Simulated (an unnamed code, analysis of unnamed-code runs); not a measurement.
# Charge state +1 of Ni_Li in LiCl (Fm-3m), part 2 of 2

Wanted: the geometry of Ni_Li at charge +1 in LiCl (Fm-3m), and the states that it brings. We take a cell of 64 host atoms with 1 Li taken out and 1 Ni put in.

unnamed code; plane-wave PAW DFT, PBE+U (4 eV); relaxation and single points of a defect supercell at fixed charge in a uniform background.

So far: The starting structure; Relaxing the atoms, PBE+U (4 eV).

## 3. Single point

Level of this step: plane-wave PAW DFT, PBE+U; single point of a charged defect supercell on the structure relaxed with PBE+U (unnamed code).

This run also reports how far each state near the gap is spread, and the spin density at the nuclei.

The input, qp1_M2.point/input.yaml:

```yaml
crystal:
  checkpoint: "../qp1_M2.relax_smeared.run"
  host: checkpoint
total_charge: 1
basis:
  ecutwfc: 420
  xc_grid: 2
hamiltonian:
  xc: pbe
  hubbard: { sites: [{ species: Ni, l: d, u_eff: 4.0 }] }
kpoints:
  mp_grid: { grid: [1, 1, 1] }
magnetization:
  spin_polarized: true
  initial_magnetization: 2
  spin_locking: { lock_magnetization: hard }
scf:
  occupations: { method: fermi_dirac, width: 0.01 }
  max_iter: 100
output:
  forces: true
  eigenvalues: true
  charged_corrections:
    epsilon: 2.95
    static_epsilon: 15.37
    defect_position: [0.5, 0.5, 0.5]
  eigenstates: { localisation: true }
  populations: true
  efg: {}
  band_densities: [{ bands: [v1, v1] }, { bands: [c1, c1] }]
  write_density: true
  write_potential: true
  volumetric_format: npy
checkpoint:
  read: "../qp1_M2.relax_smeared.run"
  write: "../qp1_M2.point.run"
  compress: false
  write_wavefunctions: false
  write_every: 100000
```

Started as:

```sh
$ dft run input.yaml --threads 4 --pin off --max-ram 7536MiB --backend cpu --events-out ev --progress --plain --runs-dir out
```

Numbers of over 12 decimals in the logs are rounded to 6 here.

What it wrote:

```text
[...]
crystal.checkpoint: the structure is that of <dir>, a `relax` run, at its step 4: its result, under pbe at a charge of 1 e; 64 atoms read, 1 with a starting moment; crystal.structure_sha256 for this input is
[...]
Crystal: 64 atoms, lattice volume = 1091.453 Å³
Basis set: ecut = 420 eV, 21367 PW (Γ), exchange–correlation on 144×144×144 points (8 copies of the dense FFT grid, shifted against one another)
Bands: 232, of which v1, the nominal top of the filled ones, is band 167 counted from 1 (166 counted from 0)
Symmetry: 1 space group operations
[...]
k-points: 1
[...]
Stability of the state it starts from, as read at its close in the collinear treatment: not read negative (Ritz values of 1 − χ₀K, real part plus size of imaginary part, from 0.18 to 1.0, by its mixing steps under no symmetry); [...]
Starting moments: Σ|m| = 2 μB on 1 of 64 sites; this step starts from the density that it was given
[...]
SCF iter   1: F=—  HF=-46845.242251 eV  |F-HF|=—  |Δ(HF+E_count)|=         —  Δρ=1.16e-6 (↑6.08e-7 ↓1.16e-6)  dr2=2.33e-8  dr2_m=2.36e-9  M=2.000 μB ∫|m|=2.124 μB  β_m=0.30  ethr=2.20e-11  ⟨swp⟩=4.5  Hψ=1106  notcnv=0
[...]
spin=Collinear: Resta preconditioning applied to the charge; magnetization (m = ρ↑ − ρ↓) channel mixes plain (no charge-response kernel on spin).
SCF iter   2: F=-46845.242251 eV  HF=-46845.242251 eV  |F-HF|=1.53e-8  |Δ(HF+E_count)|=   8.88e-9  Δρ=1.01e-6 (↑3.87e-7 ↓1.01e-6)  dr2=1.06e-8  dr2_m=2.13e-9  M=2.000 μB ∫|m|=2.124 μB  ethr=6.97e-12  ⟨swp⟩=6.0  Hψ=1986  notcnv=0
SCF 1 converged in 2 iterations: F = -46845.242251 eV  dr2 = 1.06e-8
[...]
SCF converged after 2 iterations
[...]
Magnetization: 2.0000 μB (168.0000 up, 166.0000 down)
Absolute magnetization: 2.1214 μB (∫|ρ↑−ρ↓|, with the PAW one-centre terms)
[...]
Per-site moments (μB) at R_I (Å): [(-9.257735058023003e-7, 1.067155), (-4.534079150092342e-6, 1.055688), (-4.520934187632058e-6, 1.055324), [... 61 left out ...]
Free energy (F): -46845.242251 eV
[...]
Internal energy: -46845.242251 eV  (E = F + TS)
E sigma→0 (E₀):  -46845.242251 eV
Fermi energy:    3.173775 (↑ 4.701516, ↓ 3.171547) eV
[...]
--- Forces (eV/Å), atoms counted from 1 ---
  atom   1  Li    -0.00032657    -0.00052876    -0.00015193
  atom   2  Li     0.00001556    -0.00009983    -0.00016641
  [... 9 atoms left out ...]
  atom  12  Li    -0.00036974    -0.00017240    -0.00035932
  [... 6 atoms left out ...]
  atom  19  Li    -0.00023440    -0.00021884    -0.00063052
  [... 11 atoms left out ...]
  atom  31  Cl    -0.00043155     0.00005719    -0.00007564
  [... 2 atoms left out ...]
  atom  34  Li     0.00023363    -0.00018623    -0.00031155
  [... 11 atoms left out ...]
  atom  46  Cl     0.00092937    -0.00024061     0.00072846
  [... 6 atoms left out ...]
  atom  53  Cl     0.00032916    -0.00012671    -0.00065745
  [... 3 atoms left out ...]
  atom  57  Ni    -0.00039486    -0.00024221    -0.00006834
  [... 3 atoms left out ...]
  atom  61  Cl    -0.00031078     0.00041631     0.00069911
  atom  62  Cl     0.00087701    -0.00032205    -0.00068837
  atom  63  Cl     0.00011912    -0.00016362    -0.00015019
  [... 1 atom left out ...]
  max |Σ_I F_I| component: 9.78e-5 eV/Å
--- PAW observables at the nuclei: V_zz in 10²¹ V/m², potentials from the cell's mean, atoms counted from 1 ---
  [... 22 lines on atoms farther from the defect left out ...]
  atom  12  Li V_zz =    -0.021056   η = 0.0727   by run symmetry: allowed
            electrostatic potential = -165.320976 V   contact ρ = 94.291816 e/Å³   contact ρ_s (e/Å³): all electrons -0.000683, valence -0.000639
  [... 12 lines on atoms farther from the defect left out ...]
  atom  19  Li V_zz =    -0.021132   η = 0.0762   by run symmetry: allowed
[...]
atom  31  Cl V_zz =    +7.659954   η = 0.0008   by run symmetry: allowed
[...]
atom  34  Li V_zz =    -0.021110   η = 0.0750   by run symmetry: allowed
[...]
atom  46  Cl V_zz =    +7.662522   η = 0.0003   by run symmetry: allowed
[...]
atom  53  Cl V_zz =    +7.664598   η = 0.0002   by run symmetry: allowed
[...]
atom  57  Ni V_zz =    -0.006523   η = 0.5227   by run symmetry: allowed
[...]
atom  61  Cl V_zz =    +7.665258   η = 0.0002   by run symmetry: allowed
[...]
atom  62  Cl V_zz =    +7.661181   η = 0.0004   by run symmetry: allowed
[...]
atom  63  Cl V_zz =    +7.664794   η = 0.0013   by run symmetry: allowed
[...]
--- Charged-cell corrections in eV (Makov–Payne, q = +1.000 e, ε = 2.950 of the electrons, 15.370 with the ions) ---
[...]
E_corr1          = +0.672568  (monopole, q²α_M/2εL)
  F Makov-Payne    = n/a  (the rows are of the electrons' constant alone; dft place-levels tells what screens the charge)
[...]
--- Band table (eV) ---
[...]
Occupation matrices written to <dir>
--- Löwdin populations: 64 sites ---
  site symbol       q [e]    m [muB]
     0     Li      2.3187     0.0000
     1     Li      2.3210    -0.0000
  [... 9 atoms left out ...]
    11     Li      2.3240    -0.0002
  [... 6 atoms left out ...]
    18     Li      2.3240    -0.0002
  [... 11 atoms left out ...]
    30     Cl      7.5528     0.0617
  [... 2 atoms left out ...]
    33     Li      2.3240    -0.0002
  [... 11 atoms left out ...]
    45     Cl      7.5528     0.0617
  [... 6 atoms left out ...]
    52     Cl      7.5526     0.0618
  [... 3 atoms left out ...]
    56     Ni     16.9205     1.6008
  [... 3 atoms left out ...]
    60     Cl      7.5529     0.0616
    61     Cl      7.5528     0.0617
    62     Cl      7.5527     0.0617
  [... 1 atom left out ...]
  spilling = 0.005341 (of n_electrons = 334.000000)
--- Band densities, each state counted as filled ---
  window                                       electrons  max residual (eV)  cut levels
  bands: [v1, v1]                    1.000000 + 1.000000             8.3e-5           2
  bands: [c1, c1]                    1.000000 + 1.000000             8.3e-5           2
```

Run time: 23 s. Hardware: 4 threads of Arm Neoverse V1, shared host; peak memory 1.6 GiB.

States next to the filling edge at the first k-point, on the run's own zero (eigenstates.tsv). The participation number counts the atoms that a state is spread over, of 64; bands count from 0.

```
spin  band  energy (eV)  occupation  participation  largest share on  share
down   160        1.606        1.00           19.2               Cl8   0.08
down   161        1.606        1.00           18.7              Cl40   0.08
down   162        1.606        1.00           19.2              Cl24   0.08
down   163        1.778        1.00           35.4               Cl6   0.04
down   164        1.778        1.00           35.3              Cl39   0.04
down   165        1.778        1.00           35.5               Cl5   0.04
down   166        4.561        0.00            1.6              Ni57   0.79
down   167        4.561        0.00            1.6              Ni57   0.79
down   168        7.742        0.00           20.2              Ni57   0.18
down   169        8.494        0.00           58.6              Li49   0.03
down   170        8.494        0.00           60.5              Li25   0.03
  up   162        1.596        1.00           18.8              Cl16   0.08
  up   163        1.658        1.00            8.6              Cl31   0.16
  up   164        1.659        1.00            8.6              Cl53   0.21
  up   165        1.773        1.00           35.0               Cl6   0.04
  up   166        1.773        1.00           34.9              Cl39   0.04
  up   167        1.773        1.00           35.1               Cl5   0.04
  up   168        7.619        0.00           13.2              Ni57   0.24
  up   169        8.448        0.00           28.8              Ni57   0.14
  up   170        8.485        0.00           58.2              Li25   0.03
  up   171        8.485        0.00           60.4              Li25   0.03
  up   172        8.485        0.00           57.7              Li41   0.03
```

Under PBE+U (4 eV) at the zone centre alone, the highest filled state is spin down, spread over 35 of 64 atoms, and the lowest empty one, 2.78 eV above it, is spin down, spread over 2 of 64 atoms.

Löwdin populations of the atoms near the centre, and their excess over far atoms of the same element, which can also hold differences between inequivalent host sites (the log counts sites from 0):

```
atom  distance from the centre (Å)  electrons  excess
Ni57                          0.00     16.921       -
Cl46                          2.44      7.553  -0.063
Cl53                          2.44      7.553  -0.063
Cl31                          2.44      7.553  -0.063
Cl63                          2.45      7.553  -0.063
Cl61                          2.45      7.553  -0.063
Cl62                          2.45      7.553  -0.063
Li34                          3.71      2.324   0.004
```

The largest moments in the atoms' spheres: Ni57 1.64, Cl53 0.04, Cl62 0.04, Cl63 0.04, Cl46 0.04, Cl31 0.04 μB.

Contact couplings A = (2/3) μ0 ge μB gN μN ρs / (2S h), for each element's most abundant magnetic isotope:

```csv
atom,isotope,distance from the centre (Å),contact spin density (e/Å³),A (MHz)
Ni57,61Ni,0.00,-1.91,56.5
Cl61,35Cl,2.45,0.357,11.6
Cl31,35Cl,2.44,0.356,11.6
Cl46,35Cl,2.44,0.356,11.6
Cl63,35Cl,2.45,0.356,11.6
Cl62,35Cl,2.45,0.356,11.6
Cl53,35Cl,2.44,0.356,11.6
Li41,7Li,5.15,0.0144,1.9
Li25,7Li,5.15,0.0144,1.9
Li49,7Li,5.15,0.0144,1.9
```

Spin density in the ac plane at fractional y = 0.500, through the centre, with atoms of Li and Cl and Ni within 0.45 Å of it.

Ten even steps from '_' (0.0 e/Å³) to '@' (4.5 e/Å³), each cell a mean:
```
__________________________________________________________
__________________________________________________________
__________________________________________________________
__________________________________________________________
__________________________________________________________
__________________________________________________________
__________________________________________________________
__________________________________________________________
__________________________________________________________
__________________________________________________________
____________________________::..__________________________
__________________________--@@**..________________________
__________________________..**--__________________________
__________________________________________________________
__________________________________________________________
__________________________________________________________
__________________________________________________________
__________________________________________________________
__________________________________________________________
__________________________________________________________
__________________________________________________________
__________________________________________________________
__________________________________________________________
__________________________________________________________
```
Columns run along a (10.3 Å), rows up along c (10.3 Å). Atoms in or near the plane, at fractional coordinates: Li at (0.00, 0.00), Li at (0.25, 0.25), Cl at (0.00, 0.25), Cl at (0.25, 0.00), Li at (0.00, 0.50), Li at (0.25, 0.76), Cl at (0.00, 0.75), Cl at (0.26, 0.50), Li at (0.50, 0.00), Li at (0.76, 0.25), Cl at (0.50, 0.26), Cl at (0.75, 0.00), Ni at (0.50, 0.50), Li at (0.76, 0.76) and more.

Valence density in the ac plane at fractional y = 0.500, through the centre, with atoms of Li and Cl and Ni within 0.45 Å of it. It is the smooth field of the valence electrons, not physical close to the nuclei.

Ten steps, logarithmic in the rise over the least value, from '_' (0 e/Å³) to '@' (41 e/Å³), each cell a mean:
```
++::____..::--::--::..____::====..____::--------..______--
__________..::::::..__________________..::::::::..________
______________....________________________....____________
....______________________......______________________....
--::..______::--..______..::--::::..______::--..____..::--
..--::..____++**==____..::--::----..____..++**--____..--::
::--::..____--==::____..::--::::--..______--==..____..----
--::..__________________..::----::..__________________::::
..________________________........______________________..
____________........______......________........__________
::________..::----::..__..==**++::__..::------::..______..
**--______::--..::--::..::**@@@@++....::--..::--..____..++
++::______::--------....::**%%##==....::--::--::..______--
__________..::::::::..____::----..____..::::::..__________
______________....__________....__________....____________
::..____________________..::::::..____________________....
----::______....________::------::..______....______..::--
..--::..____==++--____..::--..::--::____..++++--____..--::
----::..____==++--______::------::..____..==++::____..::--
::::..__________________....::::..____________________..::
..________________________________________________________
____________........____________________........__________
::________::------::..______::..______..::----::..______..
**--____..::--..::--..____--**++..____::--::::--::____..++
```
Columns run along a (10.3 Å), rows up along c (10.3 Å). Atoms in or near the plane, at fractional coordinates: Li at (0.00, 0.00), Li at (0.25, 0.25), Cl at (0.00, 0.25), Cl at (0.25, 0.00), Li at (0.00, 0.50), Li at (0.25, 0.76), Cl at (0.00, 0.75), Cl at (0.26, 0.50), Li at (0.50, 0.00), Li at (0.76, 0.25), Cl at (0.50, 0.26), Cl at (0.75, 0.00), Ni at (0.50, 0.50), Li at (0.76, 0.76) and more.

Electrostatic potential energy in the ac plane at fractional y = 0.500, through the centre, with atoms of Li and Cl and Ni within 0.45 Å of it. With pseudopotentials it is smooth inside the atoms' cores, unlike the true potential.

Values in eV, 13 rows by 16 columns, each cell a mean:
```
-12   3   4 -22 -31  -3   5  -8 -13   3   3 -25 -30  -1   5  -7
  4   7   7   5   4   7   7   5   5   7   7   5   4   7   7   5
-29  -2   4 -10 -13   3   4 -17 -24   0   5  -7 -15   2   4 -22
-41  -7   4 -14 -17   3   1 -37 -44  -8   5 -10 -20   1   1 -34
  0   6   7   5   4   6   6  -2  -5   5   7   5   4   6   7   2
 -5   4   6  -8 -21  -2   3 -18 -24  -1   2 -17 -16   4   6  -2
-25   0   3 -30 -47 -18  -3 -43 -48 -14  -6 -44 -41  -2   4 -17
  1   5   7  -1  -9   3   5  -7 -12   3   5  -6  -5   6   6   2
 -9   4   6   3   2   6   5 -10 -16   3   7   3   2   6   6  -5
-46  -9   3 -18 -23   2   1 -39 -46  -9   4 -14 -25  -1   0 -38
-17   2   5  -4  -6   5   6  -7 -11   4   6  -2  -7   4   5 -11
  4   6   7   3   1   6   7   5   4   6   7   2   1   6   7   5
-20   1   3 -31 -41  -8   4 -13 -20   1   1 -34 -40  -4   4 -13
```
Columns run along a (10.3 Å; values clipped at the 3rd and 97th percentile), rows up along c (10.3 Å). Atoms in or near the plane, at fractional coordinates: Li at (0.00, 0.00), Li at (0.25, 0.25), Cl at (0.00, 0.25), Cl at (0.25, 0.00), Li at (0.00, 0.50), Li at (0.25, 0.76), Cl at (0.00, 0.75), Cl at (0.26, 0.50), Li at (0.50, 0.00), Li at (0.76, 0.25), Cl at (0.50, 0.26), Cl at (0.75, 0.00), Ni at (0.50, 0.50), Li at (0.76, 0.76) and more.

From the caveats of place-levels on the PBE+U (4 eV) run of this state at the zone centre alone, each cut to its opening words:

- charge +1 (2 μB): its only k-point is the zone centre, where a defect's energies can be off by tenths of an eV or more
- charge +1 (2 μB): flagged: stability check not made

## 4. Summary of results

| Item | Value |
| --- | --- |
| charge | +1 |
| total moment | 2.00 μB, locked in the input |
| energy gained in the first finished relaxation of this state as set up | 0.72 eV, from the randomly displaced start |
| largest displacement from the ideal sites | 0.13 Å |
| neighbours of Ni57 | Cl 2.45, Cl 2.45, Cl 2.45, Cl 2.45, Cl 2.45, Cl 2.45 Å |
| move of Ni57 off its site | 0.00 Å |
| highest filled state at the first k-point | spin down, spread over 35 of 64 atoms |
| lowest empty state at the first k-point | 2.78 eV above it, spin down, spread over 2 of 64 atoms |
| largest moment in an atom's sphere | 1.64 μB on Ni57 |
| largest contact hyperfine coupling | 57 MHz (61Ni, Ni57) |

In words: At charge +1 the cell relaxes by 0.72 eV from its start (a figure that depends in part on that start) in its first finished relaxation; after the last one (PBE+U (4 eV)) atoms stand up to 0.13 Å from the ideal sites; at the first k-point the highest filled state is spread over 35 of 64 atoms and the lowest empty one lies 2.78 eV above it. place-levels (PBE+U) holds charge +1 at 2 μB (lowest) and 0 μB (0.89 eV over the lowest). The energy fell by 0.719 eV from the randomly displaced start; against the sites as typed, Cl53 ends farthest off, by 0.13 Å, once the mean shift is taken out. Against a neutral run at the same places, place-levels reads the difference in charge as narrow (1.06 Å where it is widest against the cell, wide from 1.78 Å); the carrier so read can be that of either run. What this leaves open: sampling at the zone centre alone can move energies of charged and open-shell states by tenths of an eV or more in cells of this size; the impurity's levels and spin depend on the U chosen (Ni d 4.0 eV).

[Logs are printed without paths, hosts, clocks, repeated set-up lines and the standing remarks that a program may print on its own settings, such as how far it seeks lower states.]

[Hosts, paths, dates, database ids (printed as entryN), source tags and the programs' standing remarks are cut or masked in the printed files.]

[A defect's name tells the site on which it was built; relaxed atoms can leave that site.]

[For some hosts the program warned that the k-mesh of the response run may be too coarse for force constants and the static dielectric constant; such warnings are not shown here.]
